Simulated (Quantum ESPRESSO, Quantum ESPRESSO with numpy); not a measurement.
# KBr: Seebeck coefficient, 600 K against p-type doping, fitted and tested on a withheld row

System: KBr, 1 K and 1 Br in the cell, space group Fm-3m. Cell as run: a = 4.667, b = 4.667, c = 4.667 Å, angles 60.0, 60.0, 60.0°, 2 atoms. From the study “KBr: band edges, effective masses and transport”.

Method: DFT PBE, scalar-relativistic, plane waves, PseudoDojo norm-conserving pseudopotentials, table sr-pbe-0.4.1-standard (Quantum ESPRESSO 7.5). Settings shared by all rows: cutoff 74 Ry. The valence top is 3-fold degenerate, so holes have several branches whose masses depend on direction. Spin–orbit coupling, left out here, would split a branch off, which lowers the hole density of states and the p-type Seebeck coefficient. Semilocal functionals usually give gaps that are too small, and light masses that are too light along with them. Spin–orbit coupling is left out, which can shift and split bands of the heavier elements.

Mean of the diagonal.

Computed values, one withheld:

```
p-type doping (cm⁻³)  Seebeck coefficient, 600 K (μV/K)
            1.000e17                             1016.5
            1.000e18                              818.1
            3.000e18                              723.4
            1.000e19                              619.7
            3.000e19                              525.3
            1.000e20                              422.3
            3.000e20                              329.6
            1.000e21                                  ?
```

What Seebeck coefficient, 600 K should the row at p-type doping = 1.000e21 cm⁻³ hold? Fit a suitable law to the other rows.

**Law.** For a non-degenerate semiconductor the Seebeck coefficient moves by (k/e) ln 10 = 198 μV/K for each decade of carriers, a straight line in log10 n. Only rows with |S| over 200 μV/K (a picked bound, near the onset of degeneracy) and past any maximum of |S| are used. In symbols, S = c0 + c1 log10 n, with Seebeck coefficient, 600 K in μV/K.

**Fit.** Least squares on 7 rows: the means are 18.9187 for log10 n and 636.414 for the value; the sums about the means are Sxx = 8.63634 and Sxy = -1707.63. So c1 = Sxy/Sxx = -197.726 and c0 = 636.414 − c1 × 18.9187 = 4377.14.

```csv
p-type doping (cm⁻³),log10 n,computed,fit,computed − fit
1.000e17,17,1016.5,1015.80,0.70
1.000e18,18,818.1,818.07,0.03
3.000e18,18.477,723.4,723.76,-0.36
1.000e19,19,619.7,620.35,-0.65
3.000e19,19.477,525.3,526.03,-0.73
1.000e20,20,422.3,422.62,-0.32
3.000e20,20.477,329.6,328.30,1.30
```

The slope is -198 μV/K a decade, 100 % of the non-degenerate 198.

**Prediction.** At p-type doping = 1.000e21 cm⁻³, log10 n = 21, so the law predicts 224.89 μV/K. The computed value is 232.6 μV/K, 7.71 above the prediction (3.4 % of it). The row lies beyond the fitted rows, so this is an extrapolation. The miss is 11 times the rms residual of the fit, 0.69.

Wall times in the study that this comes from, which may hold more runs than are used here (Quantum ESPRESSO's pw.x, PBE, KBr, 2 atoms, cutoff 74 Ry), all on 4 MPI ranks of Arm Neoverse V1, shared host:

| run | k-mesh | dense mesh | runs | wall time |
| --- | --- | --- | --- | --- |
| SCF | 6×6×6 | – | 2 | 5.9 to 7.2 s each |
| states at fixed density | 18×18×18 | 18×18×18 | 1 | 77 s |
| bands at fixed density | – | – | 1 | 40 s |

Each time is that of one step. Some steps read the files of earlier runs, which need not all be listed here.

[Launcher and loader lines and one remark on files are left out of these logs.]

[Logs are printed without paths, hosts, clocks, repeated set-up lines and the standing remarks that a program may print on its own settings, such as how far it seeks lower states.]

[Hosts, paths, dates, database ids (printed as entryN), source tags and the programs' standing remarks are cut or masked in the printed files.]
